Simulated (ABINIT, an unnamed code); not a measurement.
# Lattice dynamics of Gd (Gadolinium) in two programs, part 4 of 4

Aim: the phonon dispersion of Gd (Gadolinium), checked by a second program.

ABINIT 10.8.3; DFT PBE, scalar-relativistic, plane waves, PseudoDojo norm-conserving, 4f in core pseudopotentials.

So far, highest frequency (cm⁻¹): step 7 (interpolated phonon bands) 107.

## 9. Cross-check with the unnamed code

A second program on the same cell, potentials, cutoff and meshes tests the implementation of the phonon response, not its convergence.

This step: DFT PBE, scalar-relativistic, plane waves, norm-conserving pseudopotentials, 4f in core (unnamed code).

input.yaml reads:

```yaml
crystal:
  lattice:
    - [3.6360151045, 0.0, 0.0]
    - [-1.8180075523, 3.1488814491, 0.0]
    - [0.0, 0.0, 5.7337749724]
  atoms:
    - { symbol: Gd, position: [0.3333333333, 0.6666666667, 0.25] }
    - { symbol: Gd, position: [0.6666666667, 0.3333333333, 0.75] }
kpoints:
  mp_grid: { grid: [12, 12, 6] }
hamiltonian:
  xc: pbe
  pseudopotentials:
    kind: nc
    paw: { Gd: "pseudopotentials/pbe/nc/lanthanide_3plus/Gd.nc.paw" }
    accuracy: standard
scf:
  occupations: { method: gaussian, width: 0.27211 }
output:
  eigenvalues: true
basis:
  ecutwfc: 598.65
phonons:
  method: dfpt
  qmesh: [3, 3, 2]
  temperatures: { t_max: 1000, t_step: 50 }
  qpath:
    path:
      - [[0.0, 0.0, 0.0], [0.5, 0.0, 0.0], [0.33333333, 0.33333333, 0.0], [0.0, 0.0, 0.0], [0.0, 0.0, 0.5], [0.5, 0.0, 0.5], [0.33333333, 0.33333333, 0.5], [0.0, 0.0, 0.5]]
      - [[0.5, 0.0, 0.5], [0.5, 0.0, 0.0]]
      - [[0.33333333, 0.33333333, 0.5], [0.33333333, 0.33333333, 0.0]]
    npoints: 10
  electrical_resistivity: { temperatures: [77, 300], mesh: [24, 24, 12] }
```

Launch:

```console
dft run input.yaml --threads 16 --pin off --max-ram 32768MiB --backend cpu --events-out ev --progress --plain --runs-dir out
```

Numbers of over 12 decimals in the logs are rounded to 6 here.

The program printed:

```text
Warning: basis.ecutwfc = 598.65 eV is below the records' recommended 707.496042 eV, and the density's cutoff is lower with it unless basis.ecutrho_ratio is high enough to keep the records' density cutoff: compare with a run at a higher cutoff
Engine: dft, aarch64-unknown-linux-gnu
Pseudopotentials: kind: nc
Pseudopotential: Gd, nc, valence charge 11, recommended cutoff 707.496042 eV (normal), <dir>
Functional definition: PBE
  parameter kappa = 0.804
  parameter beta = 0.066725
  exchange = pbe_x(kappa = kappa, mu = beta*pi^2/3)
  correlation = pbe_c(beta = beta)
Crystal: 2 atoms, lattice volume = 65.648 Å³
Basis set: ecut = 598.65 eV, 2201 PW (Γ), exchange–correlation on 60×60×96 points (8 copies of the dense FFT grid, shifted against one another)
Bands: 15, of which v1, the nominal top of the filled ones, is band 11 counted from 1 (10 counted from 0)
Symmetry: 24 space group operations
k-points: 76 of 864
Non-local potential: Gd, projectors of the file, l = 0: 2, l = 1: 2, l = 2: 2, l = 3: 1
Initial density: superposition of atomic densities (chi_scale 0.1, normalization cell)
Initial wavefunctions: pseudopotential atomic-orbital guess
Functional: x = pbe(κ = 0.804, μ = 0.219515), c = pbe(β = 0.066725)
SCF iter   1: F=—  HF=-2264.264064 eV  |F-HF|=—  |Δ(HF+E_count)|=         —  Δρ=1.04e-2  dr2=1.02e-1  ethr=3.10e-3  ⟨swp⟩=7.1  Hψ=15804  notcnv=0
automatic band count: the SCF goes on with 19 bands, as 15 were too few: they end inside the smearing window of the response
preconditioner: auto → Kerker (q_TF=auto, 2.274 Å⁻¹)  [metal: Δε(μ)=0.007 eV  Ē_g=4.339 eV  σ=0.272 eV  W_gap=0.01  n_scr=10 (ndim 8)  ℏωp=11.2 eV  f_vac=0.000  D(μ)=3.52/eV (n_scr^D=34)]
SCF iter   2: F=—  HF=-2264.248440 eV  |F-HF|=—  |Δ(HF+E_count)|=   1.56e-2  Δρ=6.82e-3  dr2=4.49e-2  ethr=4.63e-4  ⟨swp⟩=1.9  Hψ=2331  notcnv=0
SCF iter   3: F=—  HF=-2264.239518 eV  |F-HF|=—  |Δ(HF+E_count)|=   8.92e-3  Δρ=1.07e-3  dr2=4.81e-4  ethr=2.04e-4  ⟨swp⟩=2.5  Hψ=2356  notcnv=0
SCF iter   4: F=—  HF=-2264.239368 eV  |F-HF|=—  |Δ(HF+E_count)|=   1.49e-4  Δρ=1.96e-4  dr2=2.84e-5  ethr=2.19e-6  ⟨swp⟩=2.4  Hψ=2322  notcnv=0
SCF iter   5: F=—  HF=-2264.239362 eV  |F-HF|=—  |Δ(HF+E_count)|=   6.45e-6  Δρ=2.68e-5  dr2=3.47e-7  ethr=1.29e-7  ⟨swp⟩=2.5  Hψ=2297  notcnv=0
SCF iter   6: F=—  HF=-2264.239360 eV  |F-HF|=—  |Δ(HF+E_count)|=   1.31e-6  Δρ=4.51e-6  dr2=1.24e-8  ethr=1.58e-9  ⟨swp⟩=2.2  Hψ=2031  notcnv=0  defer=2
SCF iter   7: F=—  HF=-2264.239360 eV  |F-HF|=—  |Δ(HF+E_count)|=   1.28e-9  Δρ=6.69e-7  dr2=2.84e-10  ethr=5.63e-11  ⟨swp⟩=2.7  Hψ=2305  notcnv=0  defer=3
SCF iter   8: F=-2264.239360 eV  HF=-2264.239360 eV  |F-HF|=4.55e-13  |Δ(HF+E_count)|=  1.27e-10  Δρ=1.00e-7  dr2=6.13e-12  ethr=1.00e-12  ⟨swp⟩=12.9  Hψ=11154  notcnv=0
SCF 1 converged in 8 iterations: F = -2264.239360 eV  dr2 = 6.13e-12
NSCF: frozen V_eff on 76 k-points
NSCF: frozen V_eff on 172 k-points
DFPT response loops at q = (0, 0, 0) (fractional): preconditioner auto → Kerker (q_TF=auto, 2.274 Å⁻¹) (partly filled bands, converged f_vac=0.000); β = 1.00, the filter's whole step (`scf.mixing.beta` (0.50) is not read by the response loops under this deck's `scf.mixing.preconditioner`; to damp them name `kerker` or `kerker_dos`, under which they read `scf.mixing.beta`, and type it under 1.00, their step now; both keys bind the ground state too); Broyden in place of MSR1
NSCF: frozen V_eff on 344 k-points
DFPT response loops at q = (0, 0, -0.5) (fractional): mixed as the last ones told, above
NSCF: frozen V_eff on 624 k-points
DFPT response loops at q = (0, 0.333333, 0) (fractional): mixed as the last ones told, above
NSCF: frozen V_eff on 624 k-points
DFPT response loops at q = (0, 0.333333, -0.5) (fractional): mixed as the last ones told, above
NSCF: frozen V_eff on 624 k-points
DFPT response loops at q = (0.333333, 0.333333, 0) (fractional): mixed as the last ones told, above
NSCF: frozen V_eff on 624 k-points
DFPT response loops at q = (0.333333, 0.333333, -0.5) (fractional): mixed as the last ones told, above
Bands: 19, of which v1, the nominal top of the filled ones, is band 11 counted from 1 (10 counted from 0)
SCF iter   1: F=—  HF=-2264.264064 eV  |F-HF|=—  |Δ(HF+E_count)|=         —  Δρ=1.04e-2  dr2=1.02e-1  ethr=3.10e-3  ⟨swp⟩=7.1  Hψ=9045  notcnv=0
SCF iter   2: F=—  HF=-2264.248440 eV  |F-HF|=—  |Δ(HF+E_count)|=   1.56e-2  Δρ=6.82e-3  dr2=4.49e-2  ethr=4.63e-4  ⟨swp⟩=1.9  Hψ=2331  notcnv=0
SCF iter   3: F=—  HF=-2264.239518 eV  |F-HF|=—  |Δ(HF+E_count)|=   8.92e-3  Δρ=1.07e-3  dr2=4.81e-4  ethr=2.04e-4  ⟨swp⟩=2.5  Hψ=2356  notcnv=0
SCF iter   4: F=—  HF=-2264.239368 eV  |F-HF|=—  |Δ(HF+E_count)|=   1.49e-4  Δρ=1.96e-4  dr2=2.84e-5  ethr=2.19e-6  ⟨swp⟩=2.4  Hψ=2322  notcnv=0
SCF iter   5: F=—  HF=-2264.239362 eV  |F-HF|=—  |Δ(HF+E_count)|=   6.45e-6  Δρ=2.68e-5  dr2=3.47e-7  ethr=1.29e-7  ⟨swp⟩=2.5  Hψ=2297  notcnv=0
SCF iter   6: F=—  HF=-2264.239360 eV  |F-HF|=—  |Δ(HF+E_count)|=   1.31e-6  Δρ=4.51e-6  dr2=1.24e-8  ethr=1.58e-9  ⟨swp⟩=2.2  Hψ=2031  notcnv=0  defer=2
SCF iter   7: F=—  HF=-2264.239360 eV  |F-HF|=—  |Δ(HF+E_count)|=   1.28e-9  Δρ=6.69e-7  dr2=2.84e-10  ethr=5.63e-11  ⟨swp⟩=2.7  Hψ=2305  notcnv=0  defer=3
SCF iter   8: F=-2264.239360 eV  HF=-2264.239360 eV  |F-HF|=0.00e0  |Δ(HF+E_count)|=  1.31e-10  Δρ=9.98e-8  dr2=6.12e-12  ethr=1.00e-12  ⟨swp⟩=2.2  Hψ=4680  notcnv=0
SCF 2 converged in 8 iterations: F = -2264.239360 eV  dr2 = 6.12e-12
NSCF: frozen V_eff on 76 k-points
NSCF: frozen V_eff on 76 k-points
[...]
SCF converged after 8 iterations
Free energy (F): -2264.239360 eV
Harris-Foulkes:  -2264.239360 eV  (|F-HF|=4.55e-13)
Internal energy: -2264.108091 eV  (E = F + TS)
E sigma→0 (E₀):  -2264.173726 eV
Entropy (-TS):   -0.131270 eV (-65.635 meV/atom)
Fermi energy:    10.326376 eV
--- Per-component energies (eV) ---
  E_band       = -219.712239
  E_kinetic    = 546.186469
  E_local      = -1055.200593  (includes V_loc(G=0)·N_el)
  E_nonlocal   = 78.968945
  E_hartree    = 298.156054
  E_xc         = -560.829450
  E_vxc        = -385.979165  (∫ρ·V_xc dr)
  E_ewald      = -1571.389515
  E_smearing   = -0.131270  (= −TS)
  E_closure    = 0.000000  (closes the sum)
  Σ components = -2264.239360   (vs F -2264.239360, Δ=0.00e0)
--- Band table (eV; the first three rows and the last of 76) ---
  k-point 0: bands = [... 7 lower, -11.1854, 5.5968, 8.2327, 11.8108, 12.0035, 12.0035, 12.2943, 12.6851, ... 4 higher]
  k-point 1: bands = [... 7 lower, -11.2335, 5.7995, 8.1643, 11.5209, 11.9023, 11.9023, 12.1095, 12.5174, ... 4 higher]
  k-point 2: bands = [... 7 lower, -11.2554, 6.3617, 7.8271, 11.1484, 11.6650, 11.8209, 11.8209, 12.1852, ... 4 higher]
  k-point 75: bands = [... 7 lower, -11.3247, 9.7538, 9.7538, 9.9689, 9.9689, 10.9726, 10.9726, 13.1286, ... 4 higher]
--- Phonons (Γ-DFPT): 2 representative perturbations + reference (Σ response iterations 8) ---
  ASR residual: 8.279e-5 → 0.000e0 eV/Å²; symmetrization residual: 1.345e-10 eV/Å²
  ASR residual per site (eV/Å²): 8.28e-5 8.28e-5
  Γ frequencies (cm⁻¹): 0.00 0.00 0.00 57.98 57.98 98.67
--- Phonons (arbitrary-q DFPT): 6 irreducible q on the 3×3×2 mesh ---
  q = [0.0000, 0.0000, 0.0000] (star 1, of the zone-centre solve; hermiticity 4.78e-11, symmetrization 2.39e-11): -0.00 -0.00 0.00 57.98 57.98 98.67
  q = [0.0000, 0.0000, -0.5000] (star 1, 2 solved perturbations in 248 linear systems a pass and spin channel, the states on 172 of 864 k-point pairs; hermiticity 1.58e-8, symmetrization 7.88e-9): 43.22 43.22 43.22 43.22 80.58 80.58
  q = [0.0000, 0.3333, 0.0000] (star 6, 3 solved perturbations on 312 of 864 k-point pairs; hermiticity 2.86e-8, symmetrization 3.41e-10): 46.39 49.53 82.29 83.45 89.39 97.81
  q = [0.0000, 0.3333, -0.5000] (star 6, 3 solved perturbations on 312 of 864 k-point pairs; hermiticity 2.75e-8, symmetrization 2.77e-10): 63.44 63.44 65.83 65.83 97.74 97.74
  q = [0.3333, 0.3333, 0.0000] (star 2, 2 solved perturbations in 436 linear systems a pass and spin channel, the states on 312 of 864 k-point pairs; hermiticity 1.47e-8, symmetrization 7.33e-9): 72.93 72.93 73.24 73.24 90.17 99.92
  q = [0.3333, 0.3333, -0.5000] (star 2, 2 solved perturbations in 436 linear systems a pass and spin channel, the states on 312 of 864 k-point pairs; hermiticity 1.46e-8, symmetrization 7.30e-9): 43.23 43.23 94.94 94.94 98.85 98.85
  sum rule: each row above includes the acoustic sum rule's correction from the zone centre's row sums; it moved no ω² by more than (0.38 cm⁻¹)²
  mesh force constants: q→R imaginary residual 0.00e0; ASR residual 8.279e-5 → 0.000e0 eV/Å²; symmetrization residual 5.329e-15 eV/Å²
  interpolated dispersion: 93 rows × 6 modes
  density of states and harmonic sums: on the 21×21×12 q-mesh, interpolated from the force constants of a 3×3×2 supercell (no non-analytic term)
  largest difference from the sums on the solved wave vectors: F 4.67e-2 eV, S 6.10e-5 and C_V 1.43e-5 eV/K
  zero-point energy: 0.027375 eV/cell   skipped modes (ω ≤ 0): 3   left out of the sums: 9.45e-5 of the cell's modes: C_V's classical limit lies that fraction below 3 k_B per atom; for a crystal, a wire or a layer, F and S can be off by more, and a phonons.interpolated_qmesh denser along its periods is the remedy for the sampling
--- Electrical resistivity: potentials and phonons of a 3×3×2 supercell ---
  scattering by harmonic phonons alone, with no dipole-dipole term; scattering by other electrons, impurities, surfaces and spin disorder is left out, and so is spin–orbit coupling
  the resistivity is that of a variational response, whose dependence on the energy is improved iteratively
  at the Fermi level of each mesh (of a tensor a third of its trace):
           mesh   spin    states/(eV spin)  plasma energy (eV)         λ      λ_tr    ħω_log (meV)
       24×24×12                     1.8506              4.4461    0.8414    0.8896           7.975
        12×12×6                     2.0002              4.5730    0.9047    0.9434           8.012
          6×6×3                     1.5387              3.7642    0.6914    0.7456           8.097
  resistivity on the deck's mesh, µΩ·cm:
     T (K)       trace/3  mesh converged            xx            yy            zz    lowest order   relaxation time
     77.00      1.2772e1             yes      1.5090e1      1.5090e1      8.1375e0        1.3197e1          1.2642e1
    300.00      5.7799e1             yes      6.8202e1      6.8202e1      3.6994e1        5.9531e1          5.7153e1
  mean free path at 77 K (of a tensor a third of its trace): 8.88 nm by what each carries, 8.15 by the Fermi surface alone
  Hall coefficient in a weak field at 77 K (a third of the trace): -1.152e-10 m³/C (as a tensor it moves by 10.1 % between the two finest meshes); by each state's relaxation time: -1.211e-10 m³/C; by a constant relaxation time: -1.078e-10 m³/C
  mean free path at 300 K (of a tensor a third of its trace): 1.97 nm by what each carries, 1.80 by the Fermi surface alone
  Hall coefficient in a weak field at 300 K (a third of the trace): -1.123e-10 m³/C (as a tensor it moves by 10.7 % between the two finest meshes); by each state's relaxation time: -1.181e-10 m³/C; by a constant relaxation time: -1.060e-10 m³/C
  the resistivity times a path that all electrons share, by the Fermi surface of the deck's mesh alone (a third of the trace): 1.053e-15 Ω·m²
  not converged in the mesh (λ; λ_tr): between neighbouring meshes, the two finest first, λ moves by 7.53 % and 23.57 %, λ_tr by 6.16 % and 21.35 % and the resistivity by up to 1.39 % and 19.19 %; an estimate, no bound, puts it up to 7.8e-7 % above the Boltzmann equation's exact value after up to 3 iterations (at most 30 are made, fewer where the estimate is under 1.0e-6 % of each spin channel's own resistivity)
  vibrations of 18 cells: unjudged by the run; compare a larger repeat
  the changes of the potential over all sites missed a rigid shift's by 0.00 % (the site terms' by 0.00 %)
  at the force constants' own smearing the fine mesh and the k-points of their solves give squared frequencies that differ by 0.7 % of the larger at the most, at (0, 0.3333, 0)
```

Elapsed: 2.9 min, on 16 threads of Arm Neoverse V1, shared host; peak memory 2.5 GiB; 43 min of CPU time.

Read from the output:

| Property | Result |
| --- | --- |
| sum-rule residual before enforcement | 8.28e-5 eV/Å² |
| mean frequency | 73.6 cm⁻¹ |
| Debye temperature (second moment) | 142 K |
| logarithmic mean frequency | 70.5 cm⁻¹ |
| highest optical zone-centre mode (no LO-TO term) | 98.67 cm⁻¹ |
| lowest optical zone-centre mode | 57.98 cm⁻¹ |
| lowest mode on the q mesh (acoustic ones at the zone centre apart) | 43.22 cm⁻¹ |
| heat capacity at 300 K | 24.66 J/(mol atoms K) |
| vibrational entropy at 300 K | 52.14 J/(mol atoms K) |

## 10. Side by side: ABINIT PseudoDojo and the unnamed code, PseudoDojo

Numbers from this step:

| Item | Value |
| --- | --- |
| root-mean-square difference | 0.08 cm⁻¹ |
| largest difference | 0.18 cm⁻¹ |
| root-mean-square difference on the path | 0.9 cm⁻¹ |
| largest difference on the path | 3.3 cm⁻¹ |

The 12 of 33 modes that differ most. Frequencies side by side:

```tsv
q (reciprocal lattice)	mode	ABINIT PseudoDojo (cm⁻¹)	unnamed code, PseudoDojo (cm⁻¹)
0.3333 0 0	1	46.57	46.39
0.3333 0 0	4	83.54	83.45
0.3333 0.3333 0	3	73.34	73.24
0.3333 0.3333 0	4	73.34	73.24
0 0 0.5	1	43.3	43.22
0 0 0.5	2	43.3	43.22
0 0 0.5	3	43.3	43.22
0 0 0.5	4	43.3	43.22
0.3333 0 0.5	3	65.94	65.83
0.3333 0 0.5	4	65.94	65.83
0.3333 0.3333 0.5	1	43.33	43.23
0.3333 0.3333 0.5	2	43.33	43.23
```

At the solved wavevectors the largest difference (acoustic modes at Γ apart) is 0.2 % of the highest mode (on the interpolated path 3 %).

## 11. What came out

* space group after relaxation: P6_3/mmc
* volume per atom: 32.8 Å³
* highest optical zone-centre mode (no LO-TO term): 98.7 cm⁻¹
* lowest optical zone-centre mode: 58.0 cm⁻¹
* q mesh: 3×3×2
* lowest mode on the q mesh (acoustic ones at the zone centre apart): 43.3 cm⁻¹
* zero-point energy per atom: 13.7 meV
* heat capacity at 300 K: 24.7 J/(mol atoms K)
* vibrational entropy at 300 K: 52.2 J/(mol atoms K)
* imaginary modes on the q mesh: none
* largest difference from the unnamed code, PseudoDojo: 0.18 cm⁻¹

**Reading.** Gd (Gadolinium) is dynamically stable on the 3×3×2 mesh; its spectrum reaches 107 cm⁻¹. At the PBE level the optical modes of Gd (Gadolinium) at the zone centre run from 58 to 99 cm⁻¹. Along axes with an odd number of divisions the mesh misses the zone-boundary points at one half, where instabilities often lie; those are only interpolated. ABINIT PseudoDojo and the unnamed code, PseudoDojo agree to 0.18 cm⁻¹ (0.2 % of the highest mode compared) on all solved modes but the acoustic ones at Γ. Their interpolated bands part by up to 3 cm⁻¹. These are harmonic frequencies at zero temperature: anharmonic shifts and linewidths and thermal expansion are left out. Spin-orbit coupling is left out, which can matter for the heavy elements here. In a metal the frequencies hang on the k mesh and the smearing, most of all near Kohn anomalies. The 4f electrons are frozen in the core as for a trivalent ion, so their moments and any magnetic order are left out. The unnamed code warns that the cutoff lies 15 % under the one recommended for these files; agreement at one cutoff is not convergence. Electron-phonon sums were run after this but are left out, since no second program bore their λ out within 30 %; a λ that a log prints is not taken as a result.

[Host names and launcher messages were left out of these logs when they were recorded.]

[Logs are printed without paths, hosts, clocks, repeated set-up lines and the standing remarks that a program may print on its own settings, such as how far it seeks lower states.]

[Hosts, paths, dates, database ids (printed as entryN), source tags and the programs' standing remarks are cut or masked in the printed files.]
